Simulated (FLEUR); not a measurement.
# CrWN2: a ladder in all numerical settings together, part 2 of 2

Wanted: the cheapest choice of all numerical settings together that holds the magnetic results of CrWN2.

FLEUR MaX-R8.1; PBE with U = 2.8 eV on Cr d (around mean field); all-electron FLAPW, Dirac cores, scalar-relativistic bands.

So far, largest spin moment in the muffin-tin sphere (μB): step 2 (rung 1 (Kmax 2.79 1/bohr, mesh 4×4×4), start ferro +) 2.06; step 3 (rung 2 (Kmax 3.43 1/bohr, mesh 6×6×6), start ferro +) 2.05.

## 4. Rung 3 (Kmax 4.29 1/bohr, mesh 8×8×8), start ferro +

The k list default-1 (kpts.xml, not shown) is a Γ-centred 8×8×8 mesh.

inp.xml reads:

```
<?xml version="1.0" encoding="UTF-8" standalone="no"?>
<fleurInput fleurInputVersion="0.39">
   <comment>
      CrWN2
   </comment>
   <calculationSetup>
      <cutoffs Kmax="4.29" Gmax="12.9" GmaxXC="12.9" numbands="0"/>
      <scfLoop itmax="130" minDistance="0.0001" maxIterBroyd="15" imix="Anderson" alpha="0.05" precondParam="0.0" spinf="2.0" sdNocoIR="T"/>
      <coreElectrons ctail="T" frcor="F" kcrel="0" coretail_lmax="0"/>
      <xcFunctional name="pbe" relativisticCorrections="F"/>
      <magnetism jspins="2"/>
      <soc l_soc="F" theta="0.0" phi="0.0" spav="F"/>
      <expertModes spex="0" secvar="F"/>
      <geometryOptimization l_f="F" forcealpha="1.0" forcemix="BFGS" epsdisp="0.00001" epsforce="0.00001"/>
      <ldaU l_linMix="F" mixParam="0.05" spinf="1.0"/>
   </calculationSetup>
   <cell>
      <bzIntegration valenceElectrons="38.0" mode="hist" fermiSmearingEnergy="0.00183747">
         <kPointListSelection listName="default-1"/>
         <xi:include xmlns:xi="http://www.w3.org/2001/XInclude" href="kpts.xml"> </xi:include>
      </bzIntegration>
      <xi:include xmlns:xi="http://www.w3.org/2001/XInclude" href="sym.xml"> </xi:include>
      <bulkLattice scale="1.0">
         <bravaisMatrix>
            <row-1>    2.6993922388361526     1.5584948357496962    10.0713841180591679</row-1>
            <row-2>   -2.6993922388361526     1.5584948357496962    10.0713841180591679</row-2>
            <row-3>    0.0000000000000000    -3.1169896714993923    10.0713841180591679</row-3>
         </bravaisMatrix>
      </bulkLattice>
   </cell>
   <atomSpecies>
      <species name="Chromium (3.000" element="Cr" atomicNumber="24">
         <mtSphere radius="2.48" gridPoints="819" logIncrement="0.015"/>
         <atomicCutoffs lmax="8" lnonsphr="6"/>
         <electronConfig flipSpins="F">
            <coreConfig>(1s1/2) (2s1/2) (2p1/2) (2p3/2)</coreConfig>
            <valenceConfig>(3s1/2) (3p1/2) (3p3/2) (4s1/2) (3d3/2) (3d5/2)</valenceConfig>
            <stateOccupation state="(4s1/2)" spinUp="0.5" spinDown="0.5"/>
            <stateOccupation state="(3d3/2)" spinUp="1.0" spinDown="1.0"/>
            <stateOccupation state="(3d5/2)" spinUp="3.0" spinDown="0.0"/>
         </electronConfig>
         <energyParameters s="4" p="4" d="3" f="4"/>
         <ldaU l="2" U="2.8" J="0.0" l_amf="T"/>
         <lo type="SCLO" l="0" n="3" eDeriv="0"/>
         <lo type="SCLO" l="1" n="3" eDeriv="0"/>
      </species>
      <species name="Tungsten (W)" element="W" atomicNumber="74">
         <mtSphere radius="2.53" gridPoints="837" logIncrement="0.016"/>
         <atomicCutoffs lmax="8" lnonsphr="6"/>
         <electronConfig flipSpins="F">
            <coreConfig>(1s1/2) (2s1/2) (2p1/2) (2p3/2) (3s1/2) (3p1/2) (3p3/2) (4s1/2) (3d3/2) (3d5/2) (4p1/2) (4p3/2) (4d3/2) (4d5/2) (4f5/2) (4f7/2)</coreConfig>
            <valenceConfig>(5s1/2) (5p1/2) (5p3/2) (6s1/2) (5d3/2) (5d5/2)</valenceConfig>
            <stateOccupation state="(5d3/2)" spinUp="0.800000" spinDown="0.800000"/>
            <stateOccupation state="(5d5/2)" spinUp="1.200000" spinDown="1.200000"/>
         </electronConfig>
         <energyParameters s="6" p="6" d="5" f="5"/>
         <lo type="SCLO" l="0" n="5" eDeriv="0"/>
         <lo type="SCLO" l="1" n="5" eDeriv="0"/>
      </species>
      <species name="Nitrogen (N)" element="N" atomicNumber="7">
         <mtSphere radius="1.4" gridPoints="463" logIncrement="0.022"/>
         <atomicCutoffs lmax="8" lnonsphr="6"/>
         <electronConfig flipSpins="F">
            <coreConfig>(1s1/2)</coreConfig>
            <valenceConfig>(2s1/2) (2p1/2) (2p3/2)</valenceConfig>
            <stateOccupation state="(2p1/2)" spinUp="0.500000" spinDown="0.500000"/>
            <stateOccupation state="(2p3/2)" spinUp="1.000000" spinDown="1.000000"/>
         </electronConfig>
         <energyParameters s="2" p="2" d="3" f="4"/>
      </species>
   </atomSpecies>
   <atomGroups>
      <atomGroup species="Chromium (3.000">
         <relPos label="                   1">-.1679060000 -.1679060000 -.1679060000</relPos>
         <force calculate="T" relaxXYZ="TTT"/>
      </atomGroup>
      <atomGroup species="Tungsten (W)">
         <relPos label="                   2">-.0016120000 -.0016120000 -.0016120000</relPos>
         <force calculate="T" relaxXYZ="TTT"/>
      </atomGroup>
      <atomGroup species="Nitrogen (N)">
         <relPos label="                   3">.4169510000 .4169510000 .4169510000</relPos>
         <force calculate="T" relaxXYZ="TTT"/>
      </atomGroup>
      <atomGroup species="Nitrogen (N)">
         <relPos label="                   4">.2473680000 .2473680000 .2473680000</relPos>
         <force calculate="T" relaxXYZ="TTT"/>
      </atomGroup>
   </atomGroups>
   <output dos="F" band="F" slice="F">
      <bandDOS minEnergy="-.5*Htr" maxEnergy="0.5*Htr" sigma="0.015" storeEVData="T"/>
      <plotting iplot="0" polar="F">
         <plot TwoD="T" vec1="  1.0  0.0  0.0" vec2="  0.0  1.0  0.0" vec3="  0.0  0.0  1.0" zero="  0.0  0.0  0.0" file="plot"/>
      </plotting>
      <moessbauerParams electricFieldGradient="F" isomerShift="F" coreHyperfine="F" valenceHyperfine="F"/>
   </output>
</fleurInput>
```

crystal.txt reads:

```
CrWN2
&input film=F cartesian=F /
1.42845685610  0.82471995040  5.32954695760
-1.42845685610  0.82471995040  5.32954695760
0.00000000000  -1.64943990080  5.32954695760
1.8897261246
1.0 1.0 1.0

4
24 0.83209400000  0.83209400000  0.83209400000 : 3.000
74 0.99838800000  0.99838800000  0.99838800000
7 0.41695100000  0.41695100000  0.41695100000
7 0.24736800000  0.24736800000  0.24736800000

&kpt div1=8 div2=8 div3=8 gamma=T /
```

On the command line:

```sh
> OMP_NUM_THREADS=1 inpgen -f crystal.txt > inpgen.log  # inp.xml is then edited as shown
> OMP_NUM_THREADS=1 mpirun -n 4 fleur_MPI > fleur.log
```

The program printed:

```text
[banner, memory and clock lines left out]
Welcome to FLEUR        (www.flapw.de)
      MaX-Release 8.1          (www.max-centre.eu)

 ========== k-point set info ==========
 Selected k-point list: default-1
 k-point list type: mesh
 0 x 0 x 0
 Number of k points: 68

 [... set-up left out ...]
 no density matrix found ... skipping LDA+U
 Reset of history
 Iteration:     1   Distance:      50.34843062 me/bohr^3
 Iteration:     2   Distance:      32.43371443 me/bohr^3
 Iteration:     3   Distance:      26.87541670 me/bohr^3
 Iteration:     4   Distance:      30.99594768 me/bohr^3
[...]
[... left out ...]
            <freeEnergy value="-17326.3816226725"/>
            <extrapolationTo0K value="-17326.3814247073"/>
         </totalEnergy>
         [... left out ...]
         <ldaUDensityMatrixConvergence>
            <distance spin="1" distance="0.000004"/>
            <distance spin="2" distance="0.000003"/>
         </ldaUDensityMatrixConvergence>
         <densityConvergence units="me/bohr^3">
            <chargeDensity spin="1" distance="0.0000639811"/>
            <chargeDensity spin="2" distance="0.0000462198"/>
            <overallChargeDensity distance="0.0000900945"/>
            <spinDensity distance="0.0000658990"/>
         </densityConvergence>
      </iteration>
```

The job ended after 1.8 min (4 MPI ranks of Arm Neoverse V2, shared host; peak memory 0.34 GiB).

Numbers from this step:

| Quantity | Value |
| --- | --- |
| free energy | -471474.8626 eV |
| program's band gap on this mesh (in a metal only a level spacing) | 0.004971 eV |
| magnetization | 2.139 μB |
| final state | ferromagnetic |
| largest moment | 2.006 μB |

The largest moment moves by -0.04 μB from rung 2, at 4.1 times its CPU time.

## 5. Rung 4 (Kmax 4.93 1/bohr, mesh 12×12×12), start ferro +

The k list default-1 (kpts.xml, not shown) is a Γ-centred 12×12×12 mesh.

inp.xml, as its differences from that of step 4:

```diff
@@ -6,3 +6,3 @@
    <calculationSetup>
-      <cutoffs Kmax="4.29" Gmax="12.9" GmaxXC="12.9" numbands="0"/>
+      <cutoffs Kmax="4.93" Gmax="14.8" GmaxXC="14.8" numbands="0"/>
       <scfLoop itmax="130" minDistance="0.0001" maxIterBroyd="15" imix="Anderson" alpha="0.05" precondParam="0.0" spinf="2.0" sdNocoIR="T"/>
@@ -33,3 +33,3 @@
          <mtSphere radius="2.48" gridPoints="819" logIncrement="0.015"/>
-         <atomicCutoffs lmax="8" lnonsphr="6"/>
+         <atomicCutoffs lmax="10" lnonsphr="8"/>
          <electronConfig flipSpins="F">
@@ -48,3 +48,3 @@
          <mtSphere radius="2.53" gridPoints="837" logIncrement="0.016"/>
-         <atomicCutoffs lmax="8" lnonsphr="6"/>
+         <atomicCutoffs lmax="10" lnonsphr="8"/>
          <electronConfig flipSpins="F">
@@ -61,3 +61,3 @@
          <mtSphere radius="1.4" gridPoints="463" logIncrement="0.022"/>
-         <atomicCutoffs lmax="8" lnonsphr="6"/>
+         <atomicCutoffs lmax="10" lnonsphr="8"/>
          <electronConfig flipSpins="F">
```

crystal.txt, as its differences from that of step 4:

```diff
@@ -14,2 +14,2 @@
 
-&kpt div1=8 div2=8 div3=8 gamma=T /
+&kpt div1=12 div2=12 div3=12 gamma=T /
```

The program printed:

```text
[banner, memory and clock lines left out]
Welcome to FLEUR        (www.flapw.de)
      MaX-Release 8.1          (www.max-centre.eu)

 ========== k-point set info ==========
 Selected k-point list: default-1
 k-point list type: mesh
 0 x 0 x 0
 Number of k points: 192

 [... set-up left out ...]
 no density matrix found ... skipping LDA+U
 Reset of history
 Iteration:     1   Distance:      50.80903094 me/bohr^3
 Iteration:     2   Distance:      32.98951827 me/bohr^3
 Iteration:     3   Distance:      27.23901753 me/bohr^3
[...]
[... left out ...]
            <freeEnergy value="-17326.3927360903"/>
            <extrapolationTo0K value="-17326.3925285387"/>
         </totalEnergy>
         [... left out ...]
         <ldaUDensityMatrixConvergence>
            <distance spin="1" distance="0.000002"/>
            <distance spin="2" distance="0.000003"/>
         </ldaUDensityMatrixConvergence>
         <densityConvergence units="me/bohr^3">
            <chargeDensity spin="1" distance="0.0000518063"/>
            <chargeDensity spin="2" distance="0.0000503904"/>
            <overallChargeDensity distance="0.0000968405"/>
            <spinDensity distance="0.0000326813"/>
         </densityConvergence>
      </iteration>
```

It took 12 min on 4 MPI ranks; peak memory 0.51 GiB.

Numbers from this step:

```
free energy                                                       : -471475.1650 eV
program's band gap on this mesh (in a metal only a level spacing) : 0.003001 eV
magnetization                                                     : 2.144 μB
final state                                                       : ferromagnetic
largest moment                                                    : 2.008 μB
```

The largest moment is that of rung 3, at 6.7 times its CPU time.

## 6. The rungs together

Ladder, by row:

```tsv
rung	Kmax (1/bohr)	mesh	lmax, lnonsphr	state from the first start	moment, first (μB)	CPU time (s), all starts
1	2.79	4x4x4	6, 4	ferromagnetic	2.062	74.39
2	3.43	6x6x6	6, 6	ferromagnetic	2.047	107.2
3	4.29	8x8x8	8, 6	ferromagnetic	2.006	436.9
4	4.93	12x12x12	10, 8	ferromagnetic	2.008	2940
```

## 7. What came out

```yaml
range_of_the_moment_in_the_table_first_start: 2.01 to 2.06 μB
range_of_cpu_time: 74 s to 49 min
first_rung_from_which_all_stay_within_0p03_mu_b_of_the_last: 3
```

From rung 3 on the result stays within 0.0025 μB of the last rung, inside the margin of 0.03 μB set for it, at 15 % of the last rung's cost. Only the parallel order fits this cell, so the ladder says nothing of other orders.

[Logs and program files are shortened in this print: banners, set-up blocks, solver, clock and traceback lines can be left out without a mark of their own.]

[Logs are printed without paths, hosts, clocks, repeated set-up lines and the standing remarks that a program may print on its own settings, such as how far it seeks lower states.]

[Hosts, paths, dates, database ids (printed as entryN), source tags and the programs' standing remarks are cut or masked in the printed files.]

[Where a cell is said to come from a database of computed structures, the database is the Materials Project.]
